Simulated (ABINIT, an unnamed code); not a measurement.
# YSn3 (Pm-3m): phonons by linear response

Aim: the phonon dispersion of YSn3 (Pm-3m), checked by a second program.

Calculated with ABINIT 10.8.3; DFT PBEsol, scalar-relativistic, plane waves, PseudoDojo norm-conserving pseudopotentials.

Report form: the programs' logs are mostly left out.

**1. Starting point**

The structure is cubic, space group Pm-3m (No. 221). Conventional cell: a = 4.666 Å, b = 4.666 Å, c = 4.666 Å, α = 90.00°, β = 90.00°, γ = 90.00°. Nearest to Y lie 12 Sn at 3.30 Å. Nearest to Sn lie 4 Y at 3.30 Å and 8 Sn at 3.30 Å. Farther neighbours are not listed.

**2. A probe with smearing**

A first run with smearing and empty bands tells whether the crystal has a gap, which decides between fixed occupations and smearing later on.

File probe.abi:

```
# ground state
tolvrs 1.0d-08
prtden 1
prtwf 1

# basis, mesh and filling
ecut 32.0
ngkpt 4 4 4
nshiftk 1
shiftk 0.0 0.0 0.0
istwfk *1
occopt 7
tsmear 0.005
nband 36
nstep 100
diemac 9.0
prtebands 0
prtgsr 0

# cell and atoms
acell 8.817462097 8.817462097 8.817462097
rprim 
    1.0 0.0 0.0
    0.0 1.0 0.0
    0.0 0.0 1.0
ntypat 2
znucl 39 50
natom 4
typat 1 2 2 2
xred 
    0.0 0.0 0.0
    0.0 0.5 0.5
    0.5 0.0 0.5
    0.5 0.5 0.0
pp_dirpath "./pseudo"
pseudos "Y.upf, Sn.upf"
```

Started as:

```
> OMP_NUM_THREADS=1 mpirun -n 10 abinit probe.abi > probe.log
```

Read from the output:

```yaml
volume_per_atom: 25.40 Å³
pressure: -2.197 GPa
gap_on_the_k_mesh: 0 eV
```

No gap opens on this mesh, so smearing is kept; the printed pressure holds the stress of the finite basis too.

**3. Relaxation**

The harmonic expansion needs vanishing forces, and a free crystal bears no stress, so cell and atoms are brought to rest. Stress is more sensitive to the basis than forces are: the last 3 Ha under the cutoff are smoothed with ecutsm, and the cutoff is raised above that of the later runs.

File relax.abi:

```
# relaxation
ionmov 2
optcell 2
dilatmx 1.08
ntime 40
tolmxf 1.0d-05
tolvrs 1.0d-14
prtwf 0
prtden 0
chksymtnons 0

# basis, mesh and filling
ecut 40.0
ecutsm 3.0
ngkpt 8 8 8
nshiftk 1
shiftk 0.0 0.0 0.0
istwfk *1
occopt 7
tsmear 0.01
nband 36
nstep 100
diemac 1000000.0
prtebands 0
prtgsr 0

# cell and atoms
acell 8.817462097 8.817462097 8.817462097
rprim 
    1.0 0.0 0.0
    0.0 1.0 0.0
    0.0 0.0 1.0
ntypat 2
znucl 39 50
natom 4
typat 1 2 2 2
xred 
    0.0 0.0 0.0
    0.0 0.5 0.5
    0.5 0.0 0.5
    0.5 0.5 0.0
pp_dirpath "./pseudo"
pseudos "Y.upf, Sn.upf"
```

Started as:

```
> OMP_NUM_THREADS=1 mpirun -n 16 abinit relax.abi > relax.log
```

Step by step:

| step | energy less that of the first step (eV) | largest force (eV/Å) | volume (Å³) |
| --- | --- | --- | --- |
| 1 | 0.0000 | 0.0000 | 101.59 |
| 2 | -0.0009 | 0.0000 | 101.36 |
| 3 | -0.0027 | 0.0000 | 100.40 |
| 4 | -0.0027 | 0.0000 | 100.42 |

| conventional cell, symmetrised | before | after | change |
| --- | --- | --- | --- |
| a (Å) | 4.666 | 4.648 | -0.4 % |
| b (Å) | 4.666 | 4.648 | -0.4 % |
| c (Å) | 4.666 | 4.648 | -0.4 % |
| volume (Å³/atom) | 25.40 | 25.10 | -1.1 % |

The relaxed structure:

```xyz
4
Lattice="4.6481 0.0000 0.0000 0.0000 4.6481 0.0000 0.0000 0.0000 4.6481" Properties=species:S:1:pos:R:3 pbc="T T T"
Y     0.0000    0.0000    0.0000
Sn    0.0000    2.3240    2.3240
Sn    2.3240    0.0000    2.3240
Sn    2.3240    2.3240    0.0000
```

Read from the output:

| Property | Result |
| --- | --- |
| volume per atom | 25.10 Å³ |
| pressure | -1.35e-4 GPa |

The volume changes by -1.1 % in this run and stands -1.1 % from the first cell.

**4. Ground state**

The response is built on these wavefunctions, so the potential is converged far more tightly than an energy would need. Smearing stays on, as the first look found no gap above 0.3 eV.

File gs.abi:

```
# ground state
tolvrs 1.0d-16
prtden 1
prtwf 1

# basis, mesh and filling
ecut 32.0
ngkpt 8 8 8
nshiftk 1
shiftk 0.0 0.0 0.0
istwfk *1
occopt 7
tsmear 0.01
nband 36
nstep 100
diemac 1000000.0
prtebands 0
prtgsr 0

# cell and atoms
acell 8.783591308 8.783591308 8.783591308
rprim 
    1.0 0.0 0.0
    0.0 1.0 0.0
    0.0 0.0 1.0
ntypat 2
znucl 39 50
natom 4
typat 1 2 2 2
xred 
    0.0 0.0 0.0
    0.0 0.5 0.5
    0.5 0.0 0.5
    0.5 0.5 0.0
pp_dirpath "./pseudo"
pseudos "Y.upf, Sn.upf"
```

Started as:

```
> OMP_NUM_THREADS=1 mpirun -n 16 abinit gs.abi > gs.log
```

Numbers from this step:

```yaml
pressure: -1.185 GPa
```

The cell stands at -1.2 GPa: the relaxation ran with a smoothed and higher cutoff, and the difference is a stress of the finite basis.

**5. Linear response at Γ**

At q = 0 one unit cell holds all displacements. The response is solved for single atoms along the cell's directions, and symmetry skips those that follow from others. The crystal is treated as a metal, which screens a static field, so no field response is asked.

File dfpt_gamma.abi:

```

# common to the responses
getwfk_filepath "gso_WFK"
kptopt 2
nqpt 1
qpt 0.0 0.0 0.0
asr 0
chneut 0

# displacements
rfphon 1
rfatpol 1 4
rfdir 1 1 1
tolvrs 1.0d-10
prtwf 0
prtpot 1

# basis, mesh and filling
ecut 32.0
ngkpt 8 8 8
nshiftk 1
shiftk 0.0 0.0 0.0
istwfk *1
occopt 7
tsmear 0.01
nband 36
nstep 100
diemac 1000000.0
prtebands 0
prtgsr 0

# cell and atoms
acell 8.783591308 8.783591308 8.783591308
rprim 
    1.0 0.0 0.0
    0.0 1.0 0.0
    0.0 0.0 1.0
ntypat 2
znucl 39 50
natom 4
typat 1 2 2 2
xred 
    0.0 0.0 0.0
    0.0 0.5 0.5
    0.5 0.0 0.5
    0.5 0.5 0.0
pp_dirpath "./pseudo"
pseudos "Y.upf, Sn.upf"
```

Started as:

```
> OMP_NUM_THREADS=1 mpirun -n 16 abinit dfpt_gamma.abi > dfpt_gamma.log
```

Read from the output:

```yaml
largest_acoustic_frequency_at_the_zone_centre_before_the_sum_rule: -4.51 cm⁻¹
highest_optical_zone_centre_mode_no_lo_to_term: 152.2 cm⁻¹
lowest_optical_zone_centre_mode: 76.34 cm⁻¹
```

The acoustic modes at Γ come out as far as 4.5 cm⁻¹ from zero, where they should vanish, a small numerical error.

**6. Ground state**

The full q mesh would overrun the time at hand on this k mesh, so the ground state is made again on a coarser one.

gs.abi: that of step 4 with these lines changed.

```diff
@@ -7,3 +7,3 @@
 ecut 32.0
-ngkpt 8 8 8
+ngkpt 4 4 4
 nshiftk 1
```

Started as:

```
> OMP_NUM_THREADS=1 mpirun -n 10 abinit gs.abi > gs.log
```

Numbers from this step:

```yaml
pressure: -1.493 GPa
```

**7. Zone-centre response**

The zone centre is solved again, so that all wavevectors share one k mesh.

dfpt_gamma.abi: that of step 5 with these lines changed.

```diff
@@ -19,3 +19,3 @@
 ecut 32.0
-ngkpt 8 8 8
+ngkpt 4 4 4
 nshiftk 1
```

Started as:

```
> OMP_NUM_THREADS=1 mpirun -n 16 abinit dfpt_gamma.abi > dfpt_gamma.log
```

Read from the output:

```yaml
largest_acoustic_frequency_at_the_zone_centre_before_the_sum_rule: -4.81 cm⁻¹
highest_optical_zone_centre_mode_no_lo_to_term: 152.1 cm⁻¹
lowest_optical_zone_centre_mode: 73.01 cm⁻¹
```

The acoustic modes at Γ come out as far as 4.8 cm⁻¹ from zero, where they should vanish, a small numerical error.

**8. Linear response on the mesh**

Linear response treats each wavevector of the 4×4×4 mesh in the unit cell; the first-order potentials are kept for the electron-phonon matrix elements.

File dfpt_q.abi:

```
ndtset 9

# wavevectors
qpt1 0.25 0.0 0.0
qpt2 0.5 0.0 0.0
qpt3 0.25 0.25 0.0
qpt4 0.5 0.25 0.0
qpt5 0.5 0.5 0.0
qpt6 0.25 0.25 0.25
qpt7 0.5 0.25 0.25
qpt8 0.5 0.5 0.25
qpt9 0.5 0.5 0.5

# displacements
getwfk_filepath "gso_WFK"
getwfq_filepath "gso_WFK"
kptopt 3
nqpt 1
rfphon 1
rfatpol 1 4
rfdir 1 1 1
tolvrs 1.0d-10
prtwf 0
prtpot 1

# basis, mesh and filling
ecut 32.0
ngkpt 4 4 4
nshiftk 1
shiftk 0.0 0.0 0.0
istwfk *1
occopt 7
tsmear 0.01
nband 36
nstep 100
diemac 1000000.0
prtebands 0
prtgsr 0

# cell and atoms
acell 8.783591308 8.783591308 8.783591308
rprim 
    1.0 0.0 0.0
    0.0 1.0 0.0
    0.0 0.0 1.0
ntypat 2
znucl 39 50
natom 4
typat 1 2 2 2
xred 
    0.0 0.0 0.0
    0.0 0.5 0.5
    0.5 0.0 0.5
    0.5 0.5 0.0
pp_dirpath "./pseudo"
pseudos "Y.upf, Sn.upf"
```

Started as:

```
> OMP_NUM_THREADS=1 mpirun -n 16 abinit dfpt_q.abi > dfpt_q.log
```

Numbers from this step:

```yaml
lowest_mode_on_the_q_mesh_acoustic_ones_at_the_zone_centre_apart: -24 cm⁻¹
```

Frequencies (cm⁻¹) before the sum rule at the irreducible wavevectors but Γ, which is solved apart; negative means imaginary. Frequencies by wavevector:

| q (fractions) | star | mode 1 | mode 2 | mode 3 | mode 4 | mode 10 | mode 11 | mode 12 |
| --- | --- | --- | --- | --- | --- | --- | --- | --- |
| 0.25 0 0 | 6 | 34.2 | 34.2 | 52.01 | 71.48 | 140.1 | 146.1 | 146.1 |
| 0.5 0 0 | 3 | 56.7 | 56.7 | 58.52 | 58.52 | 118.1 | 129.1 | 129.1 |
| 0.25 0.25 0 | 12 | 27.67 | 43.17 | 60.65 | 74.06 | 124.6 | 132.2 | 145.9 |
| 0.5 0.25 0 | 12 | 45.67 | 55.04 | 60.61 | 66.42 | 111.6 | 118.6 | 126.5 |
| 0.5 0.5 0 | 3 | 27.43 | 27.43 | 42.52 | 78.69 | 116.1 | 135.2 | 135.2 |
| 0.25 0.25 0.25 | 8 | 29.73 | 29.73 | 65.31 | 65.31 | 101.9 | 144.3 | 144.3 |
| 0.5 0.25 0.25 | 12 | 35.64 | 43.48 | 57.69 | 61.4 | 125.3 | 133.1 | 145.8 |
| 0.5 0.5 0.25 | 6 | 32.82 | 32.82 | 51.86 | 52.22 | 142.7 | 147.4 | 147.4 |
| 0.5 0.5 0.5 | 1 | -24 | -24 | -24 | 52.98 | 153.9 | 153.9 | 153.9 |

**9. Dispersion**

anaddb transforms the dynamical matrices to force constants and back along the path; points of the mesh come back as solved, but for the sum rule and, in polar crystals, the LO-TO term at Γ; the rest is interpolation.

File anaddb.abi:

```
ddb_filepath "all_DDB"
output_file "anaddb.abo"
outdata_prefix "anaddb"
ifcflag 1
ngqpt 4 4 4
nqshft 1
q1shft 0.0 0.0 0.0
asr 1
chneut 0
dipdip 0
dipquad 0
quadquad 0
enunit 0
eivec 0
nph1l 62
qph1l 
    0.0 0.0 0.0 1.0
    0.0 0.05 0.0 1.0
    0.0 0.1 0.0 1.0
    0.0 0.15 0.0 1.0
    0.0 0.2 0.0 1.0
    0.0 0.25 0.0 1.0
    0.0 0.3 0.0 1.0
    0.0 0.35 0.0 1.0
    0.0 0.4 0.0 1.0
    0.0 0.45 0.0 1.0
    0.0 0.5 0.0 1.0
    0.05 0.5 0.0 1.0
    0.1 0.5 0.0 1.0
    0.15 0.5 0.0 1.0
    0.2 0.5 0.0 1.0
    0.25 0.5 0.0 1.0
    0.3 0.5 0.0 1.0
    0.35 0.5 0.0 1.0
    0.4 0.5 0.0 1.0
    0.45 0.5 0.0 1.0
    0.5 0.5 0.0 1.0
    0.45 0.45 0.0 1.0
    0.4 0.4 0.0 1.0
    0.35 0.35 0.0 1.0
    0.3 0.3 0.0 1.0
    0.25 0.25 0.0 1.0
    0.2 0.2 0.0 1.0
    0.15 0.15 0.0 1.0
    0.1 0.1 0.0 1.0
    0.05 0.05 0.0 1.0
    0.0 0.0 0.0 1.0
    0.05 0.05 0.05 1.0
    0.1 0.1 0.1 1.0
    0.15 0.15 0.15 1.0
    0.2 0.2 0.2 1.0
    0.25 0.25 0.25 1.0
    0.3 0.3 0.3 1.0
    0.35 0.35 0.35 1.0
    0.4 0.4 0.4 1.0
    0.45 0.45 0.45 1.0
    0.5 0.5 0.5 1.0
    0.45 0.5 0.45 1.0
    0.4 0.5 0.4 1.0
    0.35 0.5 0.35 1.0
    0.3 0.5 0.3 1.0
    0.25 0.5 0.25 1.0
    0.2 0.5 0.2 1.0
    0.15 0.5 0.15 1.0
    0.1 0.5 0.1 1.0
    0.05 0.5 0.05 1.0
    0.0 0.5 0.0 1.0
    0.5 0.5 0.5 1.0
    0.5 0.5 0.45 1.0
    0.5 0.5 0.4 1.0
    0.5 0.5 0.35 1.0
    0.5 0.5 0.3 1.0
    0.5 0.5 0.25 1.0
    0.5 0.5 0.2 1.0
    0.5 0.5 0.15 1.0
    0.5 0.5 0.1 1.0
    0.5 0.5 0.05 1.0
    0.5 0.5 0.0 1.0
```

File mrgddb.in:

```
all_DDB
merged
10
dfpt_gammao_DDB
dfpt_qo_DS1_DDB
dfpt_qo_DS2_DDB
dfpt_qo_DS3_DDB
dfpt_qo_DS4_DDB
dfpt_qo_DS5_DDB
dfpt_qo_DS6_DDB
dfpt_qo_DS7_DDB
dfpt_qo_DS8_DDB
dfpt_qo_DS9_DDB
```

Started as:

```
> mrgddb < mrgddb.in > mrgddb.log
> OMP_NUM_THREADS=1 anaddb anaddb.abi > anaddb.log
```

Read from the output:

```
lowest frequency on the path : -23.00 cm⁻¹
```

Anaddb. The phonon branches at the labelled points (cm⁻¹):

| point | branch 1 | branch 2 | branch 3 | branch 4 | branch 9 | branch 10 | branch 11 | branch 12 |
| --- | --- | --- | --- | --- | --- | --- | --- | --- |
| Γ | 0 | 0 | 0 | 73 | 95 | 152 | 152 | 152 |
| halfway | 35 | 35 | 52 | 72 | 99 | 140 | 146 | 146 |
| X | 57 | 57 | 59 | 59 | 104 | 118 | 129 | 129 |
| halfway | 46 | 55 | 61 | 67 | 111 | 112 | 119 | 127 |
| M | 28 | 28 | 43 | 79 | 115 | 116 | 135 | 135 |
| halfway | 28 | 44 | 61 | 74 | 109 | 125 | 132 | 146 |
| Γ | 0 | 0 | 0 | 73 | 95 | 152 | 152 | 152 |
| halfway | 30 | 30 | 66 | 66 | 101 | 102 | 144 | 144 |
| R | -23 | -23 | -23 | 53 | 121 | 154 | 154 | 154 |
| halfway | 36 | 44 | 58 | 62 | 112 | 126 | 133 | 146 |
| X | 57 | 57 | 59 | 59 | 104 | 118 | 129 | 129 |
| jump to R | -23 | -23 | -23 | 53 | 121 | 154 | 154 | 154 |
| halfway | 34 | 34 | 52 | 53 | 123 | 143 | 148 | 148 |
| M | 28 | 28 | 43 | 79 | 115 | 116 | 135 | 135 |

The path dips to 23i cm⁻¹.

**10. Sums over the zone**

Sums over the zone need many more wavevectors than were solved, so the interpolation is sampled on a dense mesh.

File anaddb.abi:

```
ddb_filepath "all_DDB"
output_file "anaddb.abo"
outdata_prefix "anaddb"
ifcflag 1
ngqpt 4 4 4
nqshft 1
q1shft 0.0 0.0 0.0
asr 1
chneut 0
dipdip 0
dipquad 0
quadquad 0
prtdos 2
ng2qpt 10 10 10
dosdeltae 4.5563e-06
ntemper 11
temperinc 100.0
tempermin 0.0
```

Started as:

```
> OMP_NUM_THREADS=1 anaddb anaddb.abi > anaddb.log
```

Read from the output:

```
share of modes beyond 3i cm⁻¹ on the dense interpolated mesh : 0.0015
```

The phonon density of states has structure finer than the step of the table below, so its rows give means over 10 cm⁻¹, whole bins alone (the curve runs from -53 to 184 cm⁻¹). Peaks (cm⁻¹: height): 35.0: 0.114, 61.0: 0.167, 74.0: 0.163, 84.0: 0.133, 97.0: 0.226, 115.0: 0.108, 143.0: 0.105.

Tetrahedra. Phonon density of states against wavenumber; means over each step:

wavenumber (cm⁻¹), phonon density of states (1/cm⁻¹/cell) and a bar:
```
      -30      0.000 
      -20      0.000 
      -10      0.001 
        0      0.003 
       10      0.005 #
       20      0.016 ###
       30      0.054 ##########
       40      0.078 ##############
       50      0.065 ############
       60      0.113 #####################
       70      0.129 ########################
       80      0.101 ###################
       90      0.088 ################
      100      0.163 ##############################
      110      0.090 #################
      120      0.070 #############
      130      0.072 #############
      140      0.095 ##################
      150      0.053 ##########
      160      0.000 
      170      0.000
```

**11. A second program**

The same cell goes through another code at the same cutoff. The files are of one family, but the unnamed code's library holds files of its own making for some heavy elements, so those for Sn may differ.

This step: DFT PBEsol, scalar-relativistic, plane waves, norm-conserving pseudopotentials of its library (PseudoDojo's, some remade) (unnamed code).

File input.yaml:

```yaml
crystal:
  lattice:
    - [4.6480763502, 0.0, 0.0]
    - [0.0, 4.6480763502, 0.0]
    - [0.0, 0.0, 4.6480763502]
  atoms:
    - { symbol: "Y", position: [0.0, 0.0, 0.0] }
    - { symbol: Sn, position: [0.0, 0.5, 0.5] }
    - { symbol: Sn, position: [0.5, 0.0, 0.5] }
    - { symbol: Sn, position: [0.5, 0.5, 0.0] }
kpoints:
  mp_grid: { grid: [4, 4, 4] }
hamiltonian:
  xc: pbesol
  pseudopotentials: { kind: nc, accuracy: standard }
scf:
  occupations: { method: gaussian, width: 0.27211 }
output:
  eigenvalues: true
basis:
  ecutwfc: 870.764
phonons:
  method: dfpt
  qmesh: [4, 4, 4]
  temperatures: { t_max: 1000, t_step: 50 }
  qpath:
    path:
      - [[0.0, 0.0, 0.0], [0.0, 0.5, 0.0], [0.5, 0.5, 0.0], [0.0, 0.0, 0.0], [0.5, 0.5, 0.5], [0.0, 0.5, 0.0]]
      - [[0.5, 0.5, 0.5], [0.5, 0.5, 0.0]]
    npoints: 10
```

Started as:

```
> dft run input.yaml --threads 16 --pin off --max-ram 32768MiB --backend cpu --events-out ev --progress --plain --runs-dir out
```

Run time: 3.4 min. Hardware: 16 threads; peak memory 2.3 GiB.

This step gave:

```yaml
sum_rule_residual_before_enforcement: 3.13e-5 eV/Å²
lowest_frequency_on_the_path: -24.07 cm⁻¹
share_of_modes_beyond_3i_cm_minus1_on_the_dense_interpolated_mesh: 0.0032
highest_optical_zone_centre_mode_no_lo_to_term: 151.8 cm⁻¹
lowest_optical_zone_centre_mode: 72.7 cm⁻¹
lowest_mode_on_the_q_mesh_acoustic_ones_at_the_zone_centre_apart: -24.07 cm⁻¹
```

**12. Side by side: ABINIT PseudoDojo and the unnamed code, library NC**

Numbers from this step:

- root-mean-square difference: 0.41 cm⁻¹
- largest difference: 1.45 cm⁻¹
- root-mean-square difference on the path: 0.5 cm⁻¹
- largest difference on the path: 4.6 cm⁻¹

The 12 of 117 modes that differ most. Frequencies side by side:

| q (reciprocal lattice) | mode | ABINIT PseudoDojo (cm⁻¹) | unnamed code, library NC (cm⁻¹) |
| --- | --- | --- | --- |
| 0.25 0 0 | 1 | 34.2 | 35.02 |
| 0.25 0 0 | 2 | 34.2 | 35.02 |
| 0.5 0 0 | 3 | 58.52 | 59.53 |
| 0.5 0 0 | 4 | 58.52 | 59.53 |
| 0.5 0.25 0 | 2 | 55.04 | 56.13 |
| 0.5 0.5 0 | 10 | 116.1 | 115.3 |
| 0.25 0.25 0.25 | 5 | 72.26 | 73.14 |
| 0.5 0.25 0.25 | 1 | 35.64 | 37.09 |
| 0.5 0.25 0.25 | 5 | 63.64 | 64.53 |
| 0.5 0.25 0.25 | 9 | 112 | 111.1 |
| 0.5 0.5 0.25 | 9 | 122.7 | 121.8 |
| 0.5 0.5 0.5 | 9 | 121 | 119.9 |

At the solved wavevectors the largest difference (acoustic modes at Γ apart) is 0.9 % of the highest mode (on the interpolated path 3 %), but 4 % of the mode at 36 cm⁻¹ on which it sits.

**13. Outcome**

```json
{"space group after relaxation": "Pm-3m", "volume per atom": "25.1 Å³", "highest optical zone-centre mode (no LO-TO term)": "152.2 cm⁻¹", "lowest optical zone-centre mode": "76.3 cm⁻¹", "q mesh": "4×4×4", "lowest mode on the q mesh (acoustic ones at the zone centre apart)": "-24 cm⁻¹", "imaginary modes on the q mesh": "yes", "largest difference from the unnamed code, library NC": "1.45 cm⁻¹"}
```

What this shows: YSn3 (Pm-3m) is unstable: a mode solved on the 4×4×4 mesh is imaginary, 24i cm⁻¹; its spectrum reaches 155 cm⁻¹. At the PBEsol level the optical modes of YSn3 (Pm-3m) at the zone centre run from 76 to 152 cm⁻¹. The base run prints -1.5 GPa, mostly the error of a finite basis; the relaxation, with a smoothed and higher cutoff, had brought the cell to rest. The most unstable solved mode lies at q = (0.5, 0.5, 0.5), on the zone boundary, so the distortion that it points to doubles the cell. ABINIT PseudoDojo and the unnamed code, library NC differ by 0.4 cm⁻¹ in the root mean square and by 1.4 cm⁻¹ at most, 0.9 % of the highest mode compared (acoustic modes at Γ left out; ABINIT's values are those before the sum rule); the two use different potentials, and the cell was not relaxed for the second set. Their interpolated bands part by up to 5 cm⁻¹. These are harmonic frequencies at zero temperature: anharmonic shifts and linewidths and thermal expansion are left out. In a metal the frequencies hang on the k mesh and the smearing, most of all near Kohn anomalies. The runs are without spin polarisation, although the cell has an odd electron count or an open d or f shell, so a magnetic state was not tested. The unnamed code warns that the cutoff lies 11 % under the one recommended for these files; agreement at one cutoff is not convergence. The total energies of the two programs lie far apart, so at least one potential file in the unnamed code's library differs from the published one read by the first program.

[Host names and launcher messages were left out of these logs when they were recorded.]

[Logs are printed without paths, hosts, clocks, repeated set-up lines and the standing remarks that a program may print on its own settings, such as how far it seeks lower states.]

[Hosts, paths, dates, database ids (printed as entryN), source tags and the programs' standing remarks are cut or masked in the printed files.]
